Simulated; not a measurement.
**BaNaBiWO6 (F-43m): the gap up the ladder of methods**

Which level of theory is worth its cost for the gap of BaNaBiWO6 (F-43m)?

Method: density functionals, hybrids and G0W0, plane waves, PAW.

## Step 1: Set-up

Symmetry: F-43m, No. 216, cubic system. Conventional cell: a = 8.565 Å, b = 8.565 Å, c = 8.565 Å, α = 90.00°, β = 90.00°, γ = 90.00°. Nearest to Na lie 12 O at 3.04 Å. Ba has 12 O at 3.04 Å nearest. Nearest to Bi lie 6 O at 2.35 Å. Nearest to W lie 6 O at 1.94 Å. Nearest to O lie 1 W at 1.94 Å and 1 Bi at 2.35 Å and 2 Ba at 3.04 Å and 2 Na at 3.04 Å. Farther neighbours and most contacts between anions are not listed.

The cell is the Materials Project's (PBE, PBE+U or r2SCAN) relaxed one; the ions were relaxed with PBE or PBE+U in the database cell. Spin-orbit coupling is left out unless a step names it.

## Step 2: LDA on the 6×6×6 mesh

This step: DFT, LDA, plane waves, PAW; PAW set soft_1.

Contents of input.yaml:

```yaml
crystal:
  lattice:
    - [0.0, 4.28260784, 4.28260784]
    - [4.28260784, 0.0, 4.28260784]
    - [4.28260784, 4.28260784, 0.0]
  atoms:
    - { symbol: Na, position: [0.75, 0.75, 0.75] }
    - { symbol: Ba, position: [0.25, 0.25, 0.25] }
    - { symbol: Bi, position: [0.0, 0.0, 0.0] }
    - { symbol: W, position: [0.5, 0.5, 0.5] }
    - { symbol: O, position: [0.7261785325, 0.2738214675, 0.2738214675] }
    - { symbol: O, position: [0.2738214675, 0.7261785325, 0.7261785325] }
    - { symbol: O, position: [0.7261785325, 0.7261785325, 0.2738214675] }
    - { symbol: O, position: [0.2738214675, 0.2738214675, 0.7261785325] }
    - { symbol: O, position: [0.2738214675, 0.7261785325, 0.2738214675] }
    - { symbol: O, position: [0.7261785325, 0.2738214675, 0.7261785325] }
kpoints:
  mp_grid: { grid: [6, 6, 6] }
  band_path:
    path:
      - [0.0, 0.0, 0.0]
      - [-0.5, -0.5, 0.0]
      - [-0.375, -0.375, 0.25]
      - [-0.375, 0.0, 0.375]
      - [0.0, 0.0, 0.5]
      - [-0.5, -0.25, 0.25]
    npoints: 1
hamiltonian:
  xc: lda
  pseudopotentials: { kind: paw, paw: { folder: soft_1 }, xc_functional: pbe }
scf:
  occupations: { method: fixed }
  n_extra_bands: 7
output:
  eigenvalues: true
  forces: true
  stress: true
```

Started as:

```
$ dft run input.yaml --threads 2 --pin off --max-ram 92160MiB --backend cuda --events-out ev --progress --plain --runs-dir out --devices 1 --max-vram 13GiB
```

Numbers of over 12 decimals in the logs are rounded to 6 here.

Output:

```text
scf.n_extra_bands = 7 over 42 filled bands (N_el = 84.0): the run solves 49 bands
GPUs: using 1 of 1 available (devices: 1).
Engine: dft, x86_64-unknown-linux-gnu
Pseudopotentials: kind: paw
Pseudopotential: Na, paw, valence charge 9, recommended cutoff 420 eV (normal), soft_1/Na.paw
Pseudopotential: Ba, paw, valence charge 10, recommended cutoff 420 eV (normal), soft_1/Ba.paw
Pseudopotential: Bi, paw, valence charge 15, recommended cutoff 420 eV (normal), soft_1/Bi.paw
Pseudopotential: W, paw, valence charge 14, recommended cutoff 420 eV (normal), soft_1/W.paw
Pseudopotential: O, paw, valence charge 6, recommended cutoff 420 eV (normal), soft_1/O.paw
Functional definition: SPW92
  exchange = slater_x
  correlation = pw_c
device memory: the entry about to start is reckoned to put 3.3 GiB on a device that reports 47.1 GiB free (of which the cap on the GPU budget leaves the run 13.0 GiB)
GPU FFT provider: cuFFT
GPU libraries: cuBLAS 13.8.2, cuFFT 12.4.0, cuSOLVER 12.3.4
Crystal: 10 atoms, lattice volume = 157.092 Å³
Basis set: ecut = 420 eV, 3119 PW (Γ)
Bands: 49, of which v1, the nominal top of the filled ones, is band 42 counted from 1 (41 counted from 0)
Symmetry: 24 space group operations
Space group: F-43m (ITA 216), of the structure as read, at distance tolerance 5.4e-5 Å
k-points: 16 of 216 (time reversal used)
Non-local potential: Na, projectors of the file, l = 0: 3, l = 1: 2, l = 2: 1
Non-local potential: Ba, projectors of the file, l = 0: 3, l = 1: 2, l = 2: 2, l = 3: 2
Non-local potential: Bi, projectors of the file, l = 0: 2, l = 1: 2, l = 2: 2, l = 3: 1
Non-local potential: W, projectors of the file, l = 0: 3, l = 1: 2, l = 2: 2, l = 3: 1
Non-local potential: O, projectors of the file, l = 0: 2, l = 1: 2, l = 2: 1
PAW form: soft (Blöchl's): semilocal exchange-correlation on the pseudo side does not see the compensation charge
PAW frozen core: Na, regenerated for the run's functional, and the local potential with it (the file was generated under x = pbe(κ = 0.804, μ = 0.219515), c = pbe(β = 0.066725))
PAW frozen core: Ba, regenerated for the run's functional, and the local potential with it (the file was generated under x = pbe(κ = 0.804, μ = 0.219515), c = pbe(β = 0.066725))
PAW frozen core: Bi, regenerated for the run's functional, and the local potential with it (the file was generated under x = pbe(κ = 0.804, μ = 0.219515), c = pbe(β = 0.066725))
PAW frozen core: W, regenerated for the run's functional, and the local potential with it (the file was generated under x = pbe(κ = 0.804, μ = 0.219515), c = pbe(β = 0.066725))
PAW frozen core: O, regenerated for the run's functional, and the local potential with it (the file was generated under x = pbe(κ = 0.804, μ = 0.219515), c = pbe(β = 0.066725))
PAW one-centre angular grid: Na, 110 points (default); XC on 64 Gauss nodes
PAW one-centre angular grid: Ba, 194 points (default); XC on 64 Gauss nodes
PAW one-centre angular grid: Bi, 590 points (default); XC on 64 Gauss nodes
PAW one-centre angular grid: W, 590 points (default); XC on 64 Gauss nodes
PAW one-centre angular grid: O, 110 points (default); XC on 64 Gauss nodes
Initial density: superposition of atomic densities (chi_scale 0.1, normalization cell, long waves kept (reshape's long-wave potential 0.01 eV rms))
Initial wavefunctions: pseudopotential atomic-orbital guess
GPU buffer pool allocated for 91125 grid points (all kernels)
GPU transforms: local potential and band sums: pruned to the plane-wave sphere, on 45×45×45
Functional: x = slater, c = lda
SCF iter   1: F=—  HF=-32806.049078 eV  |F-HF|=—  |Δ(HF+E_count)|=         —  Δρ=6.81e-2  dr2=1.40e1  ethr=3.10e-3  ⟨swp⟩=5.5  Hψ=2685  notcnv=0  defer=57
preconditioner: auto → Resta (q_TF=auto, 2.458 Å⁻¹)  ε∞=4.1  [insulator: Δε(μ)=2.622 eV  Ē_g=13.628 eV  n_scr=50 (ndim 8)  ℏωp=24.1 eV  f_vac=0.000  ε∞_Penn≈4.1]
SCF iter   2: F=—  HF=-32802.449302 eV  |F-HF|=—  |Δ(HF+E_count)|=    3.60e0  Δρ=2.98e-2  dr2=1.59e0  ethr=3.10e-3  ⟨swp⟩=3.9  Hψ=1732  notcnv=0  defer=63
SCF iter   3: F=—  HF=-32802.013141 eV  |F-HF|=—  |Δ(HF+E_count)|=   4.36e-1  Δρ=1.35e-2  dr2=3.93e-1  ethr=1.89e-3  ⟨swp⟩=3.0  Hψ=1412  notcnv=0  defer=72
SCF iter   4: F=—  HF=-32801.912376 eV  |F-HF|=—  |Δ(HF+E_count)|=   1.01e-1  Δρ=7.07e-3  dr2=8.97e-2  ethr=4.68e-4  ⟨swp⟩=2.1  Hψ=1323  notcnv=0  defer=68
SCF iter   5: F=—  HF=-32801.887720 eV  |F-HF|=—  |Δ(HF+E_count)|=   2.47e-2  Δρ=1.62e-3  dr2=5.16e-3  ethr=1.07e-4  ⟨swp⟩=2.8  Hψ=1198  notcnv=0  defer=75
SCF iter   6: F=—  HF=-32801.887810 eV  |F-HF|=—  |Δ(HF+E_count)|=   9.03e-5  Δρ=9.41e-4  dr2=2.88e-3  ethr=6.15e-6  ⟨swp⟩=3.0  Hψ=1473  notcnv=0  defer=73
SCF iter   7: F=—  HF=-32801.887335 eV  |F-HF|=—  |Δ(HF+E_count)|=   4.75e-4  Δρ=2.42e-4  dr2=1.49e-4  ethr=3.42e-6  ⟨swp⟩=2.0  Hψ=1081  notcnv=0  defer=72
SCF iter   8: F=—  HF=-32801.887130 eV  |F-HF|=—  |Δ(HF+E_count)|=   2.05e-4  Δρ=5.97e-5  dr2=9.65e-6  ethr=1.77e-7  ⟨swp⟩=2.0  Hψ=1366  notcnv=0  defer=67
SCF iter   9: F=—  HF=-32801.887329 eV  |F-HF|=—  |Δ(HF+E_count)|=   1.98e-4  Δρ=1.39e-5  dr2=9.29e-7  ethr=1.15e-8  ⟨swp⟩=2.5  Hψ=1238  notcnv=0  defer=53
SCF iter  10: F=-32801.887328 eV  HF=-32801.887328 eV  |F-HF|=2.72e-8  |Δ(HF+E_count)|=   3.66e-7  Δρ=3.90e-6  dr2=3.92e-8  ethr=1.19e-10  ⟨swp⟩=12.1  Hψ=4416  notcnv=0
SCF 1 converged in 10 iterations: F = -32801.887328 eV  dr2 = 3.92e-8
[...]
device memory: the entry about to start is reckoned to put 2.3 GiB on a device that reports 49.2 GiB free (of which the cap on the GPU budget leaves the run 13.0 GiB)
NSCF: frozen V_eff on 6 k-points
SCF converged after 10 iterations
Free energy (F): -32801.887328 eV
Harris-Foulkes:  -32801.887328 eV  (|F-HF|=2.72e-8)
Internal energy: -32801.887328 eV  (E = F + TS)
E sigma→0 (E₀):  -32801.887328 eV
Fermi energy:    7.908027 eV
--- Per-component energies (eV) ---
  E_band       = -633.179382
  E_kinetic    = 1935.400975
  E_local      = -6408.020025  (includes V_loc(G=0)·N_el)
  E_nonlocal   = 1094.542786
  E_hartree    = 2343.582557
  E_xc         = -1069.878706
  E_vxc        = -1078.979854  (∫ρ·V_xc dr)
  E_paw        = -24881.366123  (= ΣΔE_a)
  E_vpaw       = -863.300593  (= ΣTr[D̂ρ^β])
  E_aug_tail   = 0.005011  (compensation charges beyond the density's cutoff)
  E_ewald      = -5817.437170
  E_core_change = 1.283367  (= ΣΔE_core)
  E_smearing   = -0.000000  (= −TS)
  E_closure    = -0.000000  (closes the sum)
  Σ components = -32801.887328   (vs F -32801.887328, Δ=0.00e0)
--- Forces (eV/Å), atoms counted from 1 ---
  atom   1  Na    -0.00000000     0.00000000     0.00000000
  atom   2  Ba     0.00000000    -0.00000000    -0.00000000
  atom   3  Bi     0.00000000    -0.00000000    -0.00000000
  atom   4  W     -0.00000000     0.00000000    -0.00000000
  atom   5  O      0.32504856     0.00000000     0.00000000
  atom   6  O     -0.32504856    -0.00000000    -0.00000000
  atom   7  O      0.00000000    -0.00000000    -0.32504856
  atom   8  O      0.00000000     0.00000000     0.32504856
  atom   9  O     -0.00000000     0.32504856     0.00000000
  atom  10  O      0.00000000    -0.32504856     0.00000000
  max |Σ_I F_I| component: 5.55e-17 eV/Å
--- Stress (GPa, compression-positive) ---
       -9.157239       0.000000      -0.000000
        0.000000      -9.157239       0.000000
       -0.000000       0.000000      -9.157239
  P = ⅓ Tr σ = -9.1572 GPa (-91.572 kbar)
--- Band table (eV; the first three rows and the last of 16) ---
  k-point 0: bands = [... 38 lower, 6.2564, 7.1222, 7.1222, 7.1222, 10.3080, 10.3080, 10.3080, 11.5493, ... 3 higher]
  k-point 1: bands = [... 38 lower, 6.8359, 7.0076, 7.0076, 7.0701, 10.2285, 10.3658, 10.3658, 11.6454, ... 3 higher]
  k-point 2: bands = [... 38 lower, 6.7529, 6.7529, 6.9481, 7.5724, 9.9934, 10.4012, 10.4012, 11.8688, ... 3 higher]
  k-point 15: bands = [... 38 lower, 6.3730, 6.6058, 6.7528, 6.9585, 10.2190, 10.7153, 11.0411, 12.0349, ... 3 higher]
```

Run time: 6.5 s. Hardware: 1 × NVIDIA H100 80GB HBM3 (shared by 6 runs) with 2 threads of AMD EPYC 7R13 (Zen 3), shared host; peak memory 0.95 GiB.

Reading the cycles: dr2 is the Hartree energy of the density residual (eV), the measure of convergence; HF is the Harris–Foulkes estimate of the energy, which meets the free energy F at convergence.

This step gave:

```yaml
pressure: -9.157 GPa
gap: 1.930 eV
valence_top_at: L
conduction_bottom_at: L
least_direct_gap: 1.930 eV
```

The gap is direct, at (0.000, 0.000, 0.500). The pressure of -9 GPa says that this functional would shrink the cell; it is kept.

## Step 3: PBEsol on the 6×6×6 mesh

This step: DFT, PBEsol, plane waves, PAW; PAW set soft_1.

Changes to input.yaml since step 2:

```diff
@@ -28,3 +28,3 @@
 hamiltonian:
-  xc: lda
+  xc: pbesol
   pseudopotentials: { kind: paw, paw: { folder: soft_1 }, xc_functional: pbe }
@@ -37 +37,5 @@
   stress: true
+  write_density: true
+  write_potential: true
+  elf: true
+  volumetric_format: npy
```

Output:

```text
[...]
GPUs: using 1 of 1 available (devices: 1).
[...]
GPU FFT provider: cuFFT
GPU libraries: cuBLAS 13.8.2, cuFFT 12.4.0, cuSOLVER 12.3.4
Crystal: 10 atoms, lattice volume = 157.092 Å³
Basis set: ecut = 420 eV, 3119 PW (Γ), exchange–correlation on 90×90×90 points (8 copies of the dense FFT grid, shifted against one another)
Bands: 49, of which v1, the nominal top of the filled ones, is band 42 counted from 1 (41 counted from 0)
Symmetry: 24 space group operations
[...]
k-points: 16 of 216 (time reversal used)
[...]
GPU buffer pool allocated for 91125 grid points (all kernels)
[...]
SCF iter   1: F=—  HF=-33215.263192 eV  |F-HF|=—  |Δ(HF+E_count)|=         —  Δρ=6.91e-2  dr2=1.41e1  ethr=3.10e-3  ⟨swp⟩=5.3  Hψ=2678  notcnv=0  defer=59
[...]
atom   5  O      0.16321906     0.00000000    -0.00000000
  atom   6  O     -0.16321906    -0.00000000    -0.00000000
  atom   7  O      0.00000000    -0.00000000    -0.16321906
  atom   8  O     -0.00000000     0.00000000     0.16321906
  atom   9  O      0.00000000     0.16321906     0.00000000
  atom  10  O      0.00000000    -0.16321906    -0.00000000
  max |Σ_I F_I| component: 2.78e-17 eV/Å
--- Stress (GPa, compression-positive) ---
       -5.657629       0.000000      -0.000000
        0.000000      -5.657629       0.000000
        0.000000       0.000000      -5.657629
  P = ⅓ Tr σ = -5.6576 GPa (-56.576 kbar)
--- Band table (eV; the first three rows and the last of 16) ---
  k-point 0: bands = [... 38 lower, 6.5116, 7.3717, 7.3717, 7.3717, 10.6051, 10.6051, 10.6051, 11.9827, ... 3 higher]
  k-point 1: bands = [... 38 lower, 7.1057, 7.2575, 7.2575, 7.3195, 10.5277, 10.6629, 10.6629, 12.0092, ... 3 higher]
  k-point 2: bands = [... 38 lower, 7.0037, 7.0037, 7.1975, 7.8507, 10.2957, 10.6958, 10.6958, 12.1423, ... 3 higher]
  k-point 15: bands = [... 38 lower, 6.6269, 6.8583, 7.0182, 7.2087, 10.5254, 11.0123, 11.3353, 12.3154, ... 3 higher]
[key lines of the parts left out:]
SCF converged after 11 iterations
Free energy (F): -33211.232801 eV
Fermi energy:    8.190109 eV
```

Wall time 7 s (1 × NVIDIA H100 80GB HBM3 (shared by 6 runs) with 2 threads); peak memory 1 GiB.

Numbers from this step:

- pressure: -5.658 GPa
- gap: 1.951 eV
- valence top at: L
- conduction bottom at: L
- least direct gap: 1.951 eV

The gap stands +0.02 eV against LDA.

## Step 4: PBE on the 6×6×6 mesh

This step: DFT, PBE, plane waves, PAW; PAW set soft_1.

input.yaml, the sections that differ from step 3:

```yaml
kpoints:
  mp_grid: { grid: [6, 6, 6] }
  band_path:
    path:
      - [[0.0, 0.0, 0.0], [-0.5, -0.5, 0.0], [-0.375, -0.375, 0.25]]
      - [[-0.375, 0.0, 0.375], [0.0, 0.0, 0.0], [0.0, 0.0, 0.5], [-0.5, -0.25, 0.25], [-0.5, -0.5, 0.0]]
    npoints: 10
hamiltonian:
  xc: pbe
  pseudopotentials: { kind: paw, paw: { folder: soft_1 } }
scf:
  occupations: { method: fermi_dirac, width: 0.02 }
  n_extra_bands: 7
# crystal, output: as in step 3
```

Output:

```text
[...]
GPUs: using 1 of 1 available (devices: 1).
[...]
GPU FFT provider: cuFFT
GPU libraries: cuBLAS 13.8.2, cuFFT 12.4.0, cuSOLVER 12.3.4
Crystal: 10 atoms, lattice volume = 157.092 Å³
Basis set: ecut = 420 eV, 3119 PW (Γ), exchange–correlation on 90×90×90 points (8 copies of the dense FFT grid, shifted against one another)
[...]
k-point 0: bands = [... 38 lower, 6.6660, 7.5133, 7.5133, 7.5133, 10.8039, 10.8039, 10.8039, 12.1961, ... 3 higher]
  k-point 1: bands = [... 38 lower, 7.2644, 7.4018, 7.4018, 7.4621, 10.7289, 10.8597, 10.8597, 12.2243, ... 3 higher]
  k-point 2: bands = [... 38 lower, 7.1531, 7.1531, 7.3421, 8.0056, 10.5038, 10.8929, 10.8929, 12.3476, ... 3 higher]
  k-point 15: bands = [... 38 lower, 6.7839, 7.0101, 7.1711, 7.3537, 10.7242, 11.1964, 11.5072, 12.5301, ... 3 higher]
[key lines of the parts left out:]
SCF converged after 10 iterations
Free energy (F): -33631.452565 eV
Fermi energy:    9.347439 eV
P = ⅓ Tr σ = -1.5190 GPa (-15.190 kbar)
```

The job ended after 10 s (1 × NVIDIA H100 80GB HBM3 (shared by 6 runs) with 2 threads; peak memory 1.1 GiB).

Numbers from this step:

* pressure: -1.519 GPa
* gap: 2.013 eV
* valence top at: L
* conduction bottom at: L
* least direct gap: 2.013 eV

The gap stands +0.08 eV against LDA.

## Step 5: PBE+SOC on the 6×6×6 mesh

Spin-orbit coupling can split or shift the edges; a non-collinear run measures by how much.

This step: DFT, PBE with spin-orbit coupling, plane waves, PAW; PAW set soft_1.

Changes to input.yaml since step 4:

```diff
@@ -20,11 +20,18 @@
     path:
-      - [[0.0, 0.0, 0.0], [-0.5, -0.5, 0.0], [-0.375, -0.375, 0.25]]
-      - [[-0.375, 0.0, 0.375], [0.0, 0.0, 0.0], [0.0, 0.0, 0.5], [-0.5, -0.25, 0.25], [-0.5, -0.5, 0.0]]
-    npoints: 10
+      - [0.0, 0.0, 0.0]
+      - [-0.5, -0.5, 0.0]
+      - [-0.375, -0.375, 0.25]
+      - [-0.375, 0.0, 0.375]
+      - [0.0, 0.0, 0.5]
+      - [-0.5, -0.25, 0.25]
+    npoints: 1
 hamiltonian:
   xc: pbe
-  pseudopotentials: { kind: paw, paw: { folder: soft_1 } }
+  pseudopotentials: { kind: paw_fr, paw: { folder: soft_1 } }
 scf:
-  occupations: { method: fermi_dirac, width: 0.02 }
-  n_extra_bands: 7
+  occupations: { method: fixed }
+  n_extra_bands: 14
+magnetization:
+  noncollinear: true
+  spin_orbit: true
 output:
@@ -33,5 +40 @@
   stress: true
-  write_density: true
-  write_potential: true
-  elf: true
-  volumetric_format: npy
```

Output:

```text
[...]
GPUs: using 1 of 1 available (devices: 1).
[...]
non-collinear run that drives no moment, with spin-orbit: no starting moment large enough to seed its density (crystal.atoms[].spin), no starting occupations that ask for one, no magnetisation constraint and no magnetic field, so the semilocal B_xc is pinned to zero
[...]
k-point 1: bands = [... 80 lower, 7.3854, 7.3854, 7.4356, 7.4356, 10.4970, 10.4970, 10.7306, 10.7404, ... 10 higher]
  k-point 2: bands = [... 80 lower, 7.3156, 7.3156, 8.0197, 8.0197, 10.1494, 10.1494, 10.8234, 10.8312, ... 10 higher]
  k-point 15: bands = [... 80 lower, 7.1695, 7.1711, 7.3268, 7.3277, 10.5882, 10.6614, 11.0850, 11.1544, ... 10 higher]
[key lines of the parts left out:]
SCF converged after 11 iterations
Magnetization: |M| = 0.0000 μB,  M = (+0.0000, +0.0000, +0.0000) μB
Free energy (F): -33702.322585 eV
Fermi energy:    8.355115 eV
P = ⅓ Tr σ = -1.4491 GPa (-14.491 kbar)
```

Run time: 7.3 s. Hardware: 1 × NVIDIA H100 80GB HBM3 (shared by 6 runs) with 2 threads; peak memory 1.2 GiB.

This step gave:

```yaml
pressure: -1.449 GPa
gap: 1.601 eV
valence_top_at: L
conduction_bottom_at: L
least_direct_gap: 1.601 eV
```

The gap stands −0.41 eV against PBE.

## Step 6: r2SCAN on the 6×6×6 mesh

r2SCAN sits between gradient functionals and hybrids in what it does to gaps, at little more than semilocal cost.

This step: DFT, r2SCAN, plane waves, PAW; PAW set soft_1.

Changes to input.yaml since step 5:

```diff
@@ -28,10 +28,7 @@
 hamiltonian:
-  xc: pbe
-  pseudopotentials: { kind: paw_fr, paw: { folder: soft_1 } }
+  xc: r2scan
+  pseudopotentials: { kind: paw, paw: { folder: soft_1 } }
 scf:
   occupations: { method: fixed }
-  n_extra_bands: 14
-magnetization:
-  noncollinear: true
-  spin_orbit: true
+  n_extra_bands: 7
 output:
```

Output:

```text
[...]
GPUs: using 1 of 1 available (devices: 1).
[...]
GPU FFT provider: cuFFT
GPU libraries: cuBLAS 13.8.2, cuFFT 12.4.0, cuSOLVER 12.3.4
Crystal: 10 atoms, lattice volume = 157.092 Å³
Basis set: ecut = 500 eV, 3943 PW (Γ), exchange–correlation on 180×180×180 points (64 copies of the dense FFT grid, shifted against one another)
[...]
k-point 0: bands = [... 38 lower, 6.2870, 7.1474, 7.1474, 7.1474, 10.7761, 10.7761, 10.7761, 12.4913, ... 3 higher]
  k-point 1: bands = [... 38 lower, 6.9987, 7.0361, 7.0361, 7.0945, 10.7115, 10.8309, 10.8309, 12.4643, ... 3 higher]
  k-point 2: bands = [... 38 lower, 6.7867, 6.7867, 6.9705, 7.7654, 10.5132, 10.8712, 10.8712, 12.4679, ... 3 higher]
  k-point 15: bands = [... 38 lower, 6.4140, 6.6374, 6.8538, 6.9853, 10.7031, 11.1622, 11.4608, 12.6869, ... 3 higher]
[key lines of the parts left out:]
SCF converged after 10 iterations
Free energy (F): -33682.687230 eV
Fermi energy:    8.102087 eV
P = ⅓ Tr σ = -5.1079 GPa (-51.079 kbar)
```

It took 13 s on 1 × NVIDIA H100 80GB HBM3 (shared by 6 runs) with 2 threads; peak memory 1.2 GiB.

Numbers from this step:

| Quantity | Value |
| --- | --- |
| pressure | -5.108 GPa |
| gap | 2.278 eV |
| valence top at | L |
| conduction bottom at | L |
| least direct gap | 2.278 eV |

The gap stands +0.35 eV against LDA.

[end of part 1 of 2]

[Paths, hosts, dates, memory and timing lines, banners, echoed tables and standing remarks are left out of the program output.]

[Logs are printed without paths, hosts, clocks, repeated set-up lines and the standing remarks that a program may print on its own settings, such as how far it seeks lower states.]

[Runs of the session that timed out or met a known fault of the program may be left out.]

[Cells called generated may have been cut or substituted from an entry of the Crystallography Open Database or the Materials Project.]

[Hosts, paths, dates, database ids (printed as entryN), source tags and the programs' standing remarks are cut or masked in the printed files.]
